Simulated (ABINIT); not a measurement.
**How the form of the self-energy moves the gap of CsAuBr3 (I4/mmm)**

How much does the gap of CsAuBr3 (I4/mmm) depend on the approximation to the self-energy?

Program: ABINIT 10.8.3. Level of theory: LDA and many-body steps on it, plane waves. Results are calculated unless marked as measured.

### Step 1. Starting point

The structure is tetragonal, space group I4/mmm (No. 139). Conventional cell: a = 7.759 Å, b = 7.759 Å, c = 11.308 Å, α = 90.00°, β = 90.00°, γ = 90.00°. Nearest to Cs lie 12 Br at 3.90 to 3.95 Å. Nearest to Au lie 4 Br at 2.44 Å. Nearest to Au lie 6 Br at 2.40 to 3.05 Å. Br has 2 Au at 2.44 to 3.05 Å and 4 Cs at 3.95 Å nearest. Nearest to Br lie 2 Au at 2.40 to 3.25 Å and 4 Cs at 3.90 Å. Farther neighbours and most contacts between anions are not listed.

The cell and positions come from the Crystallography Open Database and are kept as given unless a step says otherwise. Spin-orbit coupling is left out unless a step names it.

### Step 2. Empty states on the mesh, 2×2×2 mesh, 471 bands

This step: ABINIT 10.8.3; DFT, LDA, plane waves, norm-conserving pseudopotentials.

The sums over transitions need many empty states on a uniform mesh; this step solves for them.

File run.abi:

```
acell 3*1.0 Angstrom
rprim 
  -3.879600000000 3.879600000000 5.653950000000
  3.879600000000 -3.879600000000 5.653950000000
  3.879600000000 3.879600000000 -5.653950000000
ntypat 3
znucl 55 79 35
natom 10
typat 1 1 2 2 3 3 3 3 3 3
xred 
  0.750000000000 0.250000000000 0.500000000000
  0.250000000000 0.750000000000 0.500000000000
  0.000000000000 0.000000000000 0.000000000000
  0.500000000000 0.500000000000 0.000000000000
  0.222000000000 0.222000000000 0.444000000000
  0.222000000000 0.778000000000 0.000000000000
  0.778000000000 0.778000000000 0.556000000000
  0.778000000000 0.222000000000 0.000000000000
  0.712200000000 0.712200000000 0.000000000000
  0.287800000000 0.287800000000 0.000000000000
pp_dirpath "pseudos"
pseudos "Cs.upf, Au.upf, Br.upf"
ecut 28
ngkpt 2 2 2
nshiftk 1
shiftk 0 0 0
kptopt 1
chksymbreak 0
iscf -2
irdden 1
istwfk *1
nband 471
nbdbuf 42
tolwfr 1e-09
nstep 60
prtvol 0
indata_prefix "in"
outdata_prefix "out"
tmpdata_prefix "tmp"
```

Run with:

```console
$ OMP_NUM_THREADS=1 mpirun -n 4 abinit run.abi > log
```

Numbers of over 12 decimals in the logs are rounded to 6 here.

The log of the run:

```text
.Version 10.8.3 of ABINIT. v10.8.2 released Aug 2026.

 Symmetries : space group I4/m m m (#139); Bravais tI (body-center tetrag.)
[... echo of the input left out ...]
== DATASET  1 ==================================================================
-   mpi_nproc: 4, omp_nthreads: 1 (-1 if OMP is not activated)

--- !DatasetInfo
iteration_state: {dtset: 1, }
dimensions: {natom: 10, nkpt: 4, mband: 471, nsppol: 1, nspinor: 1, nspden: 1, mpw: 16300, }
cutoff_energies: {ecut:  28.0, pawecutdg:  -1.0, }
[...]
2.26355    2.26598    2.26972    2.28098    2.28830    2.28923    2.28928    2.28942
   2.28946    2.29558    2.29560    2.30790    2.30827    2.30945    2.31982    2.32731
   2.33020    2.33155    2.33317    2.33563    2.33888    2.34099    2.34542
 prteigrs : prtvol=0 or 1, do not print more k-points.

== END DATASET(S) ==============================================================
================================================================================

 -outvars: echo values of variables after computation  --------
            nband         471
             nkpt           4
          spgroup         139
 [... the other variables as echoed above ...]

 Calculation completed.
```

It took 14 min on 4 MPI ranks of Intel Xeon Platinum 8488C (Sapphire Rapids), shared host; peak memory 1 GiB.

This step gave:

```yaml
gap: 0.9502 eV
k_of_the_valence_top: 0.5, 0, 0
k_of_the_conduction_bottom: 0.5, 0, 0
least_direct_gap: 0.9502 eV
k_points_computed: 4
lowest_point_of_the_top_converged_band_above_the_valence_top: 56.5567 eV
```

On this mesh the gap is 0.950 eV.

The density comes from a self-consistent run that is not shown.

### Step 3. Screening, 2×2×2 mesh, 204 bands, screening to 114.3 eV

The RPA dielectric matrix is built and inverted for each q.

This step: RPA screening on LDA, plane waves, norm-conserving pseudopotentials.

run.abi, as its differences from that of step 2:

```diff
@@ -28,10 +28,11 @@
 chksymbreak 0
-iscf -2
-irdden 1
 istwfk *1
-nband 471
-nbdbuf 42
-tolwfr 1e-09
-nstep 60
-prtvol 0
+occopt 1
+irdwfk 1
+optdriver 3
+nband 204
+ecuteps 4.2
+inclvkb 2
+awtr 1
+symchi 1
 indata_prefix "in"
```

The log of the run:

```text
.Version 10.8.3 of ABINIT. v10.8.2 released Aug 2026.

 Symmetries : space group I4/m m m (#139); Bravais tI (body-center tetrag.)
[... echo of the input left out ...]
== DATASET  1 ==================================================================
-   mpi_nproc: 4, omp_nthreads: 1 (-1 if OMP is not activated)

--- !DatasetInfo
iteration_state: {dtset: 1, }
dimensions: {natom: 10, nkpt: 4, mband: 204, nsppol: 1, nspinor: 1, nspden: 1, mpw: 16300, }
cutoff_energies: {ecut:  28.0, pawecutdg:  -1.0, }
electrons: {nelect:   9.80000000E+01, charge:   0.00000000E+00, occopt:   1.00000000E+00, tsmear:   1.00000000E-02, }

 SCREENING: Calculation of the susceptibility and dielectric matrices

 Based on a program developped by R.W. Godby, V. Olevano, G. Onida, and L. Reining.
 Incorporated in ABINIT by V. Olevano, G.-M. Rignanese, and M. Torrent.
.Using double precision arithmetic ; gwpc =  8

[... cell and pseudopotentials left out ...]
--------------------------------------------------------------------------------

 ==== K-mesh for the wavefunctions ====
 Number of points in the irreducible wedge :     4
[... list of points left out ...]
 Together with 16 symmetry operations and time-reversal symmetry
 yields     8 points in the full Brillouin Zone.

 ==== Q-mesh for the screening function ====
 Number of points in the irreducible wedge :     4
[... list of points left out ...]
 Together with 16 symmetry operations and time-reversal symmetry
 yields     8 points in the full Brillouin Zone.

 setmesh: FFT mesh size selected  =    45x   45x   45
          total number of points  =        91125

 vcoul_init : cutoff-mode = AUXILIARY_FUNCTION
 q-points for optical limit:   1
     1)      0.000010    0.000020    0.000030

- screening: taking advantage of time-reversal symmetry
- Maximum band index for partially occupied states nbvw = 49
- Remaining bands to be divided among processors   nbcw = 155
- Number of bands treated by each node ~38

 Number of electrons calculated from density =   98.0000; Expected =   98.0000
 average of density, n =  0.042662
 r_s =    1.7754
 omega_plasma =   19.9240 [eV]

 calculating chi0 at frequencies [eV] :
  1    0.000000E+00    0.000000E+00
  2    0.000000E+00    1.992404E+01

--------------------------------------------------------------------------------
  q-point number  1        q = ( 0.000000, 0.000000, 0.000000) [r.l.u.]
--------------------------------------------------------------------------------
[... chi0 elements left out ...]
 For q-point:  0.000010 0.000020 0.000030
  dielectric constant =  21.1439
  dielectric constant without local fields =  25.7426

  Average fulfillment of the sum rule on Im[epsilon] for q-point    1 :     56.57  [%]
[... wings left out ...]
  q-point number  2        q = ( 0.500000, 0.000000, 0.000000) [r.l.u.]
--------------------------------------------------------------------------------
[... chi0 elements left out ...]
  Average fulfillment of the sum rule on Im[epsilon] for q-point    2 :     63.16  [%]

 [... 2 further q-points ...]
```

Elapsed: 5.5 min, on 4 MPI ranks; peak memory 4 GiB; 22 min of CPU time.

Numbers from this step:

```
ε∞ with local fields, on this mesh, along the program's q direction : 21.14
the same without local fields                                       : 25.74
plasma frequency                                                    : 19.92 eV
plane waves in the screening matrix                                 : 941
```

Local fields lower ε∞ by 18 %. On a Γ-centred mesh this coarse the value itself is usually too large, while a short band sum pulls it down.

### Step 4. G0W0, Godby-Needs plasmon pole

The self-energy is evaluated for the states that the input lists, and the levels follow from it, in one-shot runs by the linearised quasiparticle equation.

This step: G0W0 on LDA, plane waves, norm-conserving pseudopotentials.

run.abi, as its differences from that of step 3:

```diff
@@ -31,8 +31,17 @@
 irdwfk 1
-optdriver 3
+optdriver 4
 nband 204
+gwcalctyp 0
+ecutsigx 28
+symsigma 1
+nkptgw 2
+kptgw 
+  0.5000000000 0.0000000000 0.0000000000
+  0.0000000000 0.0000000000 0.0000000000
+bdgw 
+  48 51
+  48 51
 ecuteps 4.2
-inclvkb 2
-awtr 1
-symchi 1
+irdscr 1
+ppmodel 1
 indata_prefix "in"
```

The log of the run:

```text
.Version 10.8.3 of ABINIT. v10.8.2 released Aug 2026.

 Symmetries : space group I4/m m m (#139); Bravais tI (body-center tetrag.)
[... echo of the input left out ...]
== DATASET  1 ==================================================================
-   mpi_nproc: 4, omp_nthreads: 1 (-1 if OMP is not activated)

--- !DatasetInfo
iteration_state: {dtset: 1, }
dimensions: {natom: 10, nkpt: 4, mband: 204, nsppol: 1, nspinor: 1, nspden: 1, mpw: 16300, }
cutoff_energies: {ecut:  28.0, pawecutdg:  -1.0, }
electrons: {nelect:   9.80000000E+01, charge:   0.00000000E+00, occopt:   1.00000000E+00, tsmear:   1.00000000E-02, }

 SIGMA: Calculation of the GW corrections

 Based on a program developped by R.W. Godby, V. Olevano, G. Onida, and L. Reining.
 Incorporated in ABINIT by V. Olevano, G.-M. Rignanese, and M. Torrent.
.Using double precision arithmetic ; gwpc =  8

[... cell and pseudopotentials left out ...]
--------------------------------------------------------------------------------

 ==== K-mesh for the wavefunctions ====
 Number of points in the irreducible wedge :     4
[... list of points left out ...]
 Together with 16 symmetry operations and time-reversal symmetry
 yields     8 points in the full Brillouin Zone.

 ==== Q-mesh for screening function ====
 Number of points in the irreducible wedge :     4
[... list of points left out ...]
 Together with 16 symmetry operations and time-reversal symmetry
 yields     8 points in the full Brillouin Zone.

 vcoul_init : cutoff-mode = AUXILIARY_FUNCTION
 q-points for optical limit:   1
     1)      0.000010    0.000020    0.000030
 setmesh: FFT mesh size selected  =   120x  120x  120
          total number of points  =      1728000

 Number of electrons calculated from density =   98.0000; Expected =   98.0000
 average of density, n =  0.042662
 r_s =    1.7754
 omega_plasma =   19.9240 [eV]

 === KS Band Gaps ===
  >>>> For spin  1
   Minimum direct gap =   0.9500 [eV], located at k-point      :   0.5000  0.0000  0.0000
   Fundamental gap    =   0.9500 [eV], Top of valence bands at :   0.5000  0.0000  0.0000
                                       Bottom of conduction at :   0.5000  0.0000  0.0000
 SIGMA fundamental parameters:
 PLASMON POLE MODEL  1
 number of plane-waves for SigmaX                16297
 number of plane-waves for SigmaC and W            941
 number of plane-waves for wavefunctions         16297
 number of bands                                   204
 number of independent spin polarizations            1
 number of spinorial components                      1
 number of k-points in IBZ                           4
 number of q-points in IBZ                           4
 number of symmetry operations                      16
 number of k-points in BZ                            8
 number of q-points in BZ                            8
 number of frequencies for dSigma/dE                 9
 frequency step for dSigma/dE [eV]                0.25
 number of omega for Sigma on real axis              0
 max omega for Sigma on real axis  [eV]           0.00
 zcut for avoiding poles [eV]                     0.10

 EPSILON^-1 parameters (SCR file):
 dimension of the eps^-1 matrix on file            941
 dimension of the eps^-1 matrix used               941
 number of plane-waves for wavefunctions         16297
 number of bands                                   204
 number of q-points in IBZ                           4
 number of frequencies                               2
 number of real frequencies                          1
 number of imag frequencies                          1

 matrix elements of self-energy operator (all in [eV])

 Perturbative Calculation

--- !SelfEnergy_ee
iteration_state: {dtset: 1, }
kpoint     : [   0.500,    0.000,    0.000, ]
spin       : 1
KS_gap     :    0.950
QP_gap     :    1.714
Delta_QP_KS:    0.764
data: !SigmaeeData |
     Band     E0 <VxcDFT>   SigX SigC(E0)      Z dSigC/dE  Sig(E)    E-E0       E
       48   1.429 -15.325 -18.836   3.533   0.764  -0.309 -15.308   0.017   1.446
       49   1.889 -16.374 -18.623   2.769   0.777  -0.286 -15.969   0.405   2.294
       50   2.839 -16.176 -13.583  -1.098   0.781  -0.280 -15.008   1.168   4.008
       51   5.551 -12.920  -8.471  -2.752   0.797  -0.255 -11.568   1.353   6.904

--- !SelfEnergy_ee
iteration_state: {dtset: 1, }
kpoint     : [   0.000,    0.000,    0.000, ]
spin       : 1
KS_gap     :    2.153
QP_gap     :    3.416
Delta_QP_KS:    1.264
data: !SigmaeeData |
     Band     E0 <VxcDFT>   SigX SigC(E0)      Z dSigC/dE  Sig(E)    E-E0       E
       48   1.569 -14.464 -17.937   3.397   0.770  -0.299 -14.522  -0.059   1.511
       49   1.569 -14.464 -17.937   3.397   0.770  -0.299 -14.522  -0.059   1.511
       50   3.722 -17.770 -15.016  -1.118   0.737  -0.357 -16.565   1.205   4.927
       51   4.837 -14.850 -11.061  -2.106   0.795  -0.258 -13.513   1.337   6.174

== END DATASET(S) ==============================================================
================================================================================

 -outvars: echo values of variables after computation  --------
           etotal      0.0000000000E+00
            nband         204
             nkpt           4
          spgroup         139
 [... the other variables as echoed above ...]

 Calculation completed.
```

It took 1.8 min on 4 MPI ranks; peak memory 8.7 GiB; 7.3 min of CPU time.

Numbers from this step:

```
G0W0 gap on the points computed              : 1.714 eV
starting gap on the mesh                     : 0.9502 eV
k of the valence top                         : 0.5, 0, 0
k of the conduction bottom                   : 0.5, 0, 0
Z at the valence top                         : 0.777
Z at the conduction bottom                   : 0.781
least direct G0W0 gap on the computed points : 1.714 eV
```

The gap on the mesh goes from 0.95 eV to 1.71 eV, a correction of +0.76 eV.

### Step 5. G0W0, Hybertsen-Louie plasmon pole

run.abi, as its differences from that of step 4:

```diff
@@ -45,3 +45,3 @@
 irdscr 1
-ppmodel 1
+ppmodel 2
 indata_prefix "in"
```

The log of the run:

```text
.Version 10.8.3 of ABINIT. v10.8.2 released Aug 2026.

 Symmetries : space group I4/m m m (#139); Bravais tI (body-center tetrag.)
[... echo of the input left out ...]
== DATASET  1 ==================================================================
-   mpi_nproc: 4, omp_nthreads: 1 (-1 if OMP is not activated)

--- !DatasetInfo
iteration_state: {dtset: 1, }
dimensions: {natom: 10, nkpt: 4, mband: 204, nsppol: 1, nspinor: 1, nspden: 1, mpw: 16300, }
cutoff_energies: {ecut:  28.0, pawecutdg:  -1.0, }
electrons: {nelect:   9.80000000E+01, charge:   0.00000000E+00, occopt:   1.00000000E+00, tsmear:   1.00000000E-02, }

 SIGMA: Calculation of the GW corrections

 Based on a program developped by R.W. Godby, V. Olevano, G. Onida, and L. Reining.
 Incorporated in ABINIT by V. Olevano, G.-M. Rignanese, and M. Torrent.
.Using double precision arithmetic ; gwpc =  8

[... cell and pseudopotentials left out ...]
--------------------------------------------------------------------------------

 ==== K-mesh for the wavefunctions ====
 Number of points in the irreducible wedge :     4
[... list of points left out ...]
 Together with 16 symmetry operations and time-reversal symmetry
 yields     8 points in the full Brillouin Zone.

 ==== Q-mesh for screening function ====
 Number of points in the irreducible wedge :     4
[... list of points left out ...]
 Together with 16 symmetry operations and time-reversal symmetry
 yields     8 points in the full Brillouin Zone.

 vcoul_init : cutoff-mode = AUXILIARY_FUNCTION
 q-points for optical limit:   1
     1)      0.000010    0.000020    0.000030
 setmesh: FFT mesh size selected  =   120x  120x  120
          total number of points  =      1728000

 Number of electrons calculated from density =   98.0000; Expected =   98.0000
[...]
number of omega for Sigma on real axis              0
 max omega for Sigma on real axis  [eV]           0.00
 zcut for avoiding poles [eV]                     0.10

 EPSILON^-1 parameters (SCR file):
 dimension of the eps^-1 matrix on file            941
 dimension of the eps^-1 matrix used               941
 number of plane-waves for wavefunctions         16297
 number of bands                                   204
 number of q-points in IBZ                           4
 number of frequencies                               2
 number of real frequencies                          1
 number of imag frequencies                          1

 matrix elements of self-energy operator (all in [eV])

 Perturbative Calculation

--- !SelfEnergy_ee
iteration_state: {dtset: 1, }
kpoint     : [   0.500,    0.000,    0.000, ]
spin       : 1
KS_gap     :    0.950
QP_gap     :    1.845
Delta_QP_KS:    0.895
data: !SigmaeeData |
     Band     E0 <VxcDFT>   SigX SigC(E0)      Z dSigC/dE  Sig(E)    E-E0       E
       48   1.429 -15.325 -18.836   3.415   0.838  -0.194 -15.405  -0.080   1.349
       49   1.889 -16.374 -18.623   2.748   0.840  -0.190 -15.954   0.420   2.309
       50   2.839 -16.176 -13.583  -1.034   0.843  -0.186 -14.862   1.314   4.154
[...]
--- !SelfEnergy_ee
iteration_state: {dtset: 1, }
kpoint     : [   0.000,    0.000,    0.000, ]
spin       : 1
KS_gap     :    2.153
QP_gap     :    3.928
Delta_QP_KS:    1.775
data: !SigmaeeData |
     Band     E0 <VxcDFT>   SigX SigC(E0)      Z dSigC/dE  Sig(E)    E-E0       E
[...]
50   3.722 -17.770 -15.016  -0.895   0.842  -0.188 -16.205   1.565   5.287
       51   4.837 -14.850 -11.061  -2.054   0.851  -0.176 -13.374   1.475   6.312

== END DATASET(S) ==============================================================
================================================================================

 -outvars: echo values of variables after computation  --------
           etotal      0.0000000000E+00
            nband         204
             nkpt           4
          spgroup         139
 [... the other variables as echoed above ...]

 Calculation completed.
```

It took 1.8 min on 4 MPI ranks; peak memory 8.6 GiB.

This step gave:

| Property | Result |
| --- | --- |
| G0W0 gap on the points computed | 1.845 eV |
| starting gap on the mesh | 0.9502 eV |
| k of the valence top | 0.5, 0, 0 |
| k of the conduction bottom | 0.5, 0, 0 |
| Z at the valence top | 0.84 |
| Z at the conduction bottom | 0.843 |
| least direct G0W0 gap on the computed points | 1.845 eV |

Against G0W0 in ABINIT (2×2×2 mesh, 204 bands, screening to 114.3 eV, Godby-Needs plasmon pole), the gap moves by +0.131 eV.

[end of part 1 of 2]

[Paths, hosts, dates, memory and timing lines, banners, echoed tables and standing remarks are left out of the program output.]

[Logs are printed without paths, hosts, clocks, repeated set-up lines and the standing remarks that a program may print on its own settings, such as how far it seeks lower states.]

[Runs of the session that timed out or met a known fault of the program may be left out.]

[Hosts, paths, dates, database ids (printed as entryN), source tags and the programs' standing remarks are cut or masked in the printed files.]

[G0W0 gaps are taken among the corrected bands and points alone; a level outside them can change the order at an edge.]

[Where the unnamed code stands beside ABINIT at settings called matched, ABINIT's density can come from a denser mesh and the files from another edition; pairs whose starting gaps differed by over 0.03 eV were left out, so agreement reads better than it is.]
